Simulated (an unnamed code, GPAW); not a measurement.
# Accuracy in the optics of BeI2 (model structure)

Aim: to see which settings the spectrum of BeI2 (model structure) depends on. The structure is a model built here, which may or may not match a known phase. The cell is first relaxed with the unnamed code.

Method: DFT, PBE, plane-wave PAW (GPAW data sets), scalar-relativistic, RPA, optical limit, in GPAW 26.7.0.

**1. Starting point**

The cell holds 3 atoms: 2 I and 1 Be. Cell: a = 3.740 Å, b = 3.740 Å, c = 30.015 Å, α = 90.0°, β = 90.0°, γ = 120.0°. All Mg replaced by Be in a single layer of MgI2. Vacuum lies along c. The height across the vacuum is the one that the program set for its solve, not the one typed.

Structure file:

```cif
data_structure
_symmetry_space_group_name_H-M 'P 1'
_symmetry_Int_Tables_number 1
_cell_length_a 3.7398
_cell_length_b 3.7398
_cell_length_c 30.0150
_cell_angle_alpha 90.000
_cell_angle_beta 90.000
_cell_angle_gamma 120.000
_cell_volume 363.56
loop_
_atom_site_label
_atom_site_type_symbol
_atom_site_fract_x
_atom_site_fract_y
_atom_site_fract_z
_atom_site_occupancy
I1 I 0.00000 0.00000 0.37560 1
I2 I 0.66667 0.33333 0.27207 1
Be3 Be 0.33333 0.66667 0.32384 1
```

**2. Relaxation**

Spectra hang on bond lengths, so the cell is first brought to its minimum.

This step: DFT, PBE, plane-wave PAW, default files, scalar-relativistic, relaxation (unnamed code).

File input.yaml:

```yaml
crystal:
  lattice:
    - [3.7398329389, 0.0, 0.0]
    - [-1.8699164694, 3.238790331, 0.0]
    - [0.0, 0.0, 19.44]
  atoms:
    - { symbol: I, position: [0.0, 0.0, 0.57992526] }
    - { symbol: I, position: [0.6666666667, 0.3333333333, 0.42007474] }
    - { symbol: Be, position: [0.3333333333, 0.6666666667, 0.5] }
  periodic: [true, true, false]
kpoints:
  mp_grid: { grid: [7, 7, 1] }
scf:
  occupations: { method: fermi_dirac, width: 0.05 }
hamiltonian:
  xc: pbe
output:
  forces: true
  stress: true
relax:
  f_tol: 0.02
  max_steps: 50
  cell: {}
```

Started as:

```sh
$ dft run input.yaml --threads 1 --pin off --max-ram 4096MiB --backend cpu --events-out ev --progress --plain --runs-dir out
```

Numbers of over 12 decimals in the logs are rounded to 6 here.

Log:

```text
[...]
F+E_penalty+E_count = -15119.45698985 eV   max|allowed force component| = 1.339e-3 eV/Å   (the final SCF, on the basis selected at the relaxed cell)
  cell:  # Å, volume = 385.0541 Å³
    - [3.848810, -2.9708575993905216e-11, 0]
    - [-1.924405, 3.333167, 0]
    - [0, 0, 30.0149882176]
  atoms:
    - { symbol: I, position: [0, 0, 0.374251] }
    - { symbol: I, position: [0.666667, 0.333333, 0.273425] }
    - { symbol: Be, position: [0.333333, 0.666667, 0.323838] }
[key lines of the parts left out:]
SCF converged after 8 iterations
Free energy (F): -15119.456990 eV
Fermi energy:    -4.535060 eV
P = ½ c Tr σ = 0.0211 N/m
```

Run time: 15 s. Hardware: 1 thread of AMD EPYC 9R45, shared host; peak memory 0.57 GiB.

With the open boundary the program solves in a cell lengthened to 30.0 Å along the normal; volumes below are of that cell.

Step by step:

```
step  energy less that of the first step (eV)  largest force component (eV/Å)  volume (Å³)
   1                                   0.0000                          0.1827       363.56
   2                                   0.1533                          1.4025       386.58
   3                                  -0.0372                          0.1396       374.43
   4                                  -0.0486                          0.0394       381.11
   5                                  -0.0503                          0.0013       385.05
  6*                                  -0.0508                          0.0013       385.05
```

Relaxation steps marked * repeat the geometry before them on a plane-wave basis chosen anew for their cell, so energy and pressure can jump there. Relaxation step 2 was tried and not accepted.

Forces are held to the 12 operations that the run works with; a distortion that breaks them can't arise in this run.

```
cell as run  before  after  change
      a (Å)   3.740  3.849  +2.9 %
      b (Å)   3.740  3.849  +2.9 %
```

The atoms that moved most (Å, along periodic axes as changes of fractional coordinates times the final cell, across vacuum about the mean position):

```
atom     dx     dy      dz  length
  I1  0.000  0.000  -0.041   0.041
  I2  0.000  0.000   0.041   0.041
```

The relaxed structure:

```cif
data_structure
_symmetry_space_group_name_H-M 'P 1'
_symmetry_Int_Tables_number 1
_cell_length_a 3.8488
_cell_length_b 3.8488
_cell_length_c 30.0150
_cell_angle_alpha 90.000
_cell_angle_beta 90.000
_cell_angle_gamma 120.000
_cell_volume 385.05
loop_
_atom_site_label
_atom_site_type_symbol
_atom_site_fract_x
_atom_site_fract_y
_atom_site_fract_z
_atom_site_occupancy
I1 I 0.00000 0.00000 0.37425 1
I2 I 0.66667 0.33333 0.27343 1
Be3 Be 0.33333 0.66667 0.32384 1
```

The relaxation ends with a largest force component of 0.0013 eV/Å.

**3. Ground state**

First the ground state: is it a metal or has it a gap?

This step: DFT, PBE, plane-wave PAW (GPAW data sets), scalar-relativistic, ground state (GPAW 26.7.0).

The cell differs from the one that the last finished run ended in (c 30.015 → 19.440 Å).

File gs.py:

```python
from ase import Atoms
from ase.dft.bandgap import bandgap
from gpaw import GPAW, PW, FermiDirac

atoms = Atoms(['I', 'I', 'Be'],
              cell=[[3.848810172326, -0.000000000029, 0.000000000000],
                    [-1.924405086138, 3.333167383592, 0.000000000000],
                    [0.000000000000, 0.000000000000, 19.440000000000]],
              scaled_positions=[[0.000000000000, 0.000000000000, 0.577837010400],
                                [0.666666666667, 0.333333333333, 0.422162989600],
                                [0.333333333333, 0.666666666667, 0.500000000000]],
              pbc=[True, True, False])
atoms.calc = GPAW(mode=PW(450), xc='PBE', kpts={'size': (7, 7, 1), 'gamma': True},
                  occupations=FermiDirac(0.05), maxiter=150, txt='gs.txt')
print('energy (eV)', atoms.get_potential_energy())
print('Fermi level (eV)', atoms.calc.get_fermi_level())
print('valence electrons', atoms.calc.get_number_of_electrons())
print('gap (eV)', bandgap(atoms.calc, output=None)[0])
print('direct gap (eV)', bandgap(atoms.calc, direct=True, output=None)[0])
atoms.calc.write('gs.gpw')
```

Started as:

```sh
$ OMP_NUM_THREADS=1 python gs.py
```

Log:

```text
__  _  _
 | _ |_)|_||  |
 |__||  | ||/\| - 26.7.0

Versions:
  Python: 3.12.14
  ASE:    3.29.0
  Numpy:  2.5.5
  Scipy:  1.18.1
  Libxc:  7.0.0

Input parameters:
  mode=PW(ecut=450.000000),
  kpts=MonkhorstPack(size=(7, 7, 1), gamma=True),
  maxiter=150,
  occupations=Occupations(name='fermi-dirac', width=0.05, fixmagmom=False),
  xc=XC(name='PBE')

Diagonalizing LCAO Hamiltonian
Converting LCAO to pw mode

       I
[...]
|         10 |         2.175 |     0.000 |
|         11 |         2.175 |     0.000 |

Gap: 2.610 eV
Transition (v -> c):
  (s=0, k=1, n=7, [0.14, 0.00, 0.00]) -> (s=0, k=5, n=8, [0.43, 0.00, 0.00])
Direct/indirect transitions are different
Direct gap: 3.047 eV
Transition at: (s=0, k=5, n=7, [0.43, 0.00, 0.00])
vacuum-level: 3.288  # V

--- standard output ---
energy (eV) -7.586624
Fermi level (eV) -1.132592
valence electrons 16.0
gap (eV) 2.609640
direct gap (eV) 3.046854
[key lines of the parts left out:]
Converged in 9 steps
Free energy:      -7.586624
dipole moment: (-7.707883, -17.318655, 0.000225)  # |e|*Ang
```

Numbers from this step:

- energy: -7.587 eV
- Fermi energy: -1.133 eV
- gap on the k-mesh: 2.610 eV
- direct gap on the mesh: 3.047 eV
- electrons: 16

There is a gap, 2.61 eV on this mesh (points off the mesh can give less), so no carriers' term is needed.

**4. Bands for the response**

At the fixed density, many empty bands are solved on the mesh of the response, since the spectrum sums over them.

This step: DFT, PBE, plane-wave PAW (GPAW data sets), scalar-relativistic, bands at fixed density (GPAW 26.7.0).

File nscf.py:

```python
from ase.dft.bandgap import bandgap
from gpaw import GPAW, FermiDirac

calc = GPAW('gs.gpw').fixed_density(kpts={'size': (16, 16, 1), 'gamma': True}, nbands=54, convergence={'bands': 48},
                                    occupations=FermiDirac(0.001), txt='nscf.txt')
print('gap (eV)', bandgap(calc, output=None)[0])
print('direct gap (eV)', bandgap(calc, direct=True, output=None)[0])
print('top band over the Fermi level (eV)', min(calc.get_eigenvalues(kpt=k)[47] for k in range(len(calc.get_ibz_k_points()))) - calc.get_fermi_level())
calc.write('full.gpw', mode='all')
```

Started as:

```sh
$ OMP_NUM_THREADS=1 python nscf.py
```

Log:

```text
Diagonalizing LCAO Hamiltonian
Converting LCAO to pw mode
convergence criteria:
- Maximum integral of absolute [eigenst]ate change: 4e-08 eV^2 / valence electron
maximum number of iterations: 150

SCF iterations
|iter     |      energy | eigst |  dens |
|iter:   1||             | +3.71 |       |
|iter:   2||             | +2.32 |       |
|iter:   3||             | +1.27 |       |
[...]
|iter:  14||             | -6.63 |       |
|iter:  15||             | -7.04 |       |
|iter:  16||             | -7.48c|       |
SCF steps: 16
  __  _  _
 | _ |_)|_||  |
 |__||  | ||/\| - 26.7.0

Versions:
  Python: 3.12.14
  ASE:    3.29.0
  Numpy:  2.5.5
  Scipy:  1.18.1
  Libxc:  7.0.0

Input parameters:
  mode=PW(ecut=450.000000),
  convergence={'bands': 48},
  gpts=array([20, 20, 96]),
  kpts=MonkhorstPack(size=(16, 16, 1), gamma=True),
  maxiter=150,
  nbands=54,
  occupations=Occupations(name='fermi-dirac', width=0.001, fixmagmom=False),
  parallel={},
  xc=XC(name='PBE')

--- standard output ---
gap (eV) 2.526957
direct gap (eV) 3.001745
top band over the Fermi level (eV) 17.205691
```

Numbers from this step:

```
gap on the k-mesh      : 2.527 eV
direct gap on the mesh : 3.002 eV
```

**5. Dielectric function, RPA**

Local fields let the induced charge screen the field inside the cell, which as a rule lowers ε, most along directions where the density is uneven.

This step: DFT, PBE, plane-wave PAW (GPAW data sets), scalar-relativistic, RPA, optical limit (GPAW 26.7.0).

File df.py:

```python
from gpaw.response.df import DielectricFunction

df = DielectricFunction('full.gpw', frequencies={'type': 'nonlinear', 'domega0': 0.03, 'omega2': 8},
                        ecut=80,
                        eta=0.1,
                        nbands=48,
                        truncation='2D',
                        txt='df.txt')
for direction in ['x', 'z']:
    df.get_polarizability(xc='RPA', direction=direction, filename=f'df_{direction}.csv')
```

Started as:

```sh
$ OMP_NUM_THREADS=1 python df.py
```

Log:

```text
Using integrator: PointIntegrator
NonLinearFrequencyDescriptor(from 0.000 to 33.197 eV, 408 points)
Nonperiodic BCs:  [False False  True]
Using integrator: PointIntegrator
NonLinearFrequencyDescriptor(from 0.000 to 33.197 eV, 408 points)
Nonperiodic BCs:  [False False  True]

Calculating chi0 body with:
    Ground state adapter containing:
    Number of spins: 1
    Number of kpoints: 256
    Number of irreducible kpoints: 30
    Number of completely occupied states: 8
    Number of partially occupied states: 8

    Linear response parametrization:
    q_c: [0.0, 0.0, 0.0]
[...]
Calculating chi0 optical extensions with:
    Ground state adapter containing:
    Number of spins: 1
    Number of kpoints: 256
    Number of irreducible kpoints: 30
    Number of completely occupied states: 8
    Number of partially occupied states: 8

    Linear response parametrization:
    Number of frequency points: 408
    Planewave cutoff: 80.0
    Number of bands: 48
    Number of planewaves: 395
    Broadening (eta): 0.1
Integrating chi0 head and wings.

Symmetries of q_c:
    Direct symmetries (Uq -> q): 6
    Indirect symmetries (TUq -> q): 6
In total 12 allowed symmetries.

30 groups of equivalent kpoints. 88.28125% reduction.

Integral kind: spectral function wings
```

Read-outs, printed or worked out from the files:

```
static polarisability along x : 2.413 Å
strongest absorbance peak     : 5.563 eV
peak absorbance               : 19.76 %
```

The absorbance of the free sheet, E ∥ x has structure finer than the step of the table below, so its rows give means over 0.5 eV, whole bins alone (the curve runs from 0 to 15.0 eV). Peaks (eV: height): 4.93: 18.5, 5.56: 19.8, 6.66: 17.1, 9.35: 9.17.

Values under the direct gap are tails of Lorentzian lines. Table of absorbance of the free sheet, E ∥ x by photon energy; means over each step:

```
photon energy (eV)  absorbance of the free sheet, E ∥ x (%)
               0.5                                  0.00255
               1.0                                   0.0102
               1.5                                   0.0255
               2.0                                   0.0539
               2.5                                    0.114
               3.0                                    0.409
               3.5                                     1.42
               4.0                                     3.16
               4.5                                     8.44
               5.0                                     15.8
               5.5                                     17.0
               6.0                                     13.1
               6.5                                     14.6
               7.0                                     13.4
               7.5                                     12.0
               8.0                                     8.97
               8.5                                     7.23
               9.0                                     8.74
               9.5                                     7.91
              10.0                                     6.61
              10.5                                     7.14
              11.0                                     7.52
              11.5                                     6.09
              12.0                                     5.51
              12.5                                     6.02
              13.0                                     4.96
              13.5                                     4.65
              14.0                                     4.16
              14.5                                     3.68
```

**6. Local-field cutoff, 15 eV**

The size of the dielectric matrix is changed.

File df.py:

```python
from gpaw.response.df import DielectricFunction

df = DielectricFunction('full.gpw', frequencies={'type': 'nonlinear', 'domega0': 0.03, 'omega2': 8},
                        ecut=15,
                        eta=0.1,
                        nbands=48,
                        truncation='2D',
                        txt='df.txt')
for direction in ['z']:
    df.get_polarizability(xc='RPA', direction=direction, filename=f'df_{direction}.csv')
```

Started as:

```sh
$ OMP_NUM_THREADS=1 python df.py
```

Log:

```text
Using integrator: PointIntegrator
NonLinearFrequencyDescriptor(from 0.000 to 33.197 eV, 408 points)
Nonperiodic BCs:  [False False  True]
Using integrator: PointIntegrator
NonLinearFrequencyDescriptor(from 0.000 to 33.197 eV, 408 points)
Nonperiodic BCs:  [False False  True]

Calculating chi0 body with:
    Ground state adapter containing:
    Number of spins: 1
    Number of kpoints: 256
    Number of irreducible kpoints: 30
    Number of completely occupied states: 8
    Number of partially occupied states: 8

    Linear response parametrization:
    q_c: [0.0, 0.0, 0.0]
[...]
Calculating chi0 optical extensions with:
    Ground state adapter containing:
    Number of spins: 1
    Number of kpoints: 256
    Number of irreducible kpoints: 30
    Number of completely occupied states: 8
    Number of partially occupied states: 8

    Linear response parametrization:
    Number of frequency points: 408
    Planewave cutoff: 15.0
    Number of bands: 48
    Number of planewaves: 31
    Broadening (eta): 0.1
Integrating chi0 head and wings.

Symmetries of q_c:
    Direct symmetries (Uq -> q): 6
    Indirect symmetries (TUq -> q): 6
In total 12 allowed symmetries.

30 groups of equivalent kpoints. 88.28125% reduction.

Integral kind: spectral function wings
```

The local-field cutoff is low, so local fields may not be converged.

The Im polarisability per area has structure finer than the step of the table below, so its rows give means over 0.5 eV, whole bins alone (the curve runs from 0 to 15.0 eV). Peaks (eV: height): base run 14.22: 0.416; local-field cutoff, 15 eV 14.13: 0.350.

The runs together. Im polarisability per area against photon energy; means over each step:

```
photon energy (eV)  base run (Å)  local-field cutoff, 15 eV (Å)
               0.5        1.8e-4                         1.7e-4
               1.0        3.6e-4                         3.5e-4
               1.5        5.5e-4                         5.4e-4
               2.0        7.6e-4                         7.4e-4
               2.5        1.0e-3                         9.7e-4
               3.0       0.00129                        0.00125
               3.5       0.00173                        0.00164
               4.0       0.00255                        0.00233
               4.5       0.00420                        0.00389
               5.0       0.00991                         0.0102
               5.5        0.0218                         0.0216
               6.0        0.0460                         0.0423
               6.5        0.0544                         0.0471
               7.0        0.0678                         0.0596
               7.5        0.0745                         0.0698
               8.0        0.0966                         0.0935
               8.5         0.121                          0.119
               9.0         0.161                          0.142
               9.5         0.149                          0.134
              10.0         0.164                          0.142
              10.5         0.178                          0.147
              11.0         0.158                          0.132
              11.5         0.171                          0.154
              12.0         0.214                          0.189
              12.5         0.239                          0.220
              13.0         0.306                          0.286
              13.5         0.370                          0.324
              14.0         0.400                          0.338
              14.5         0.342                          0.288
```

[end of part 1 of 2]

[Machine, clock and banner lines and Python warnings are left out of the logs.]

[Logs are printed without paths, hosts, clocks, repeated set-up lines and the standing remarks that a program may print on its own settings, such as how far it seeks lower states.]

[Hosts, paths, dates, database ids (printed as entryN), source tags and the programs' standing remarks are cut or masked in the printed files.]
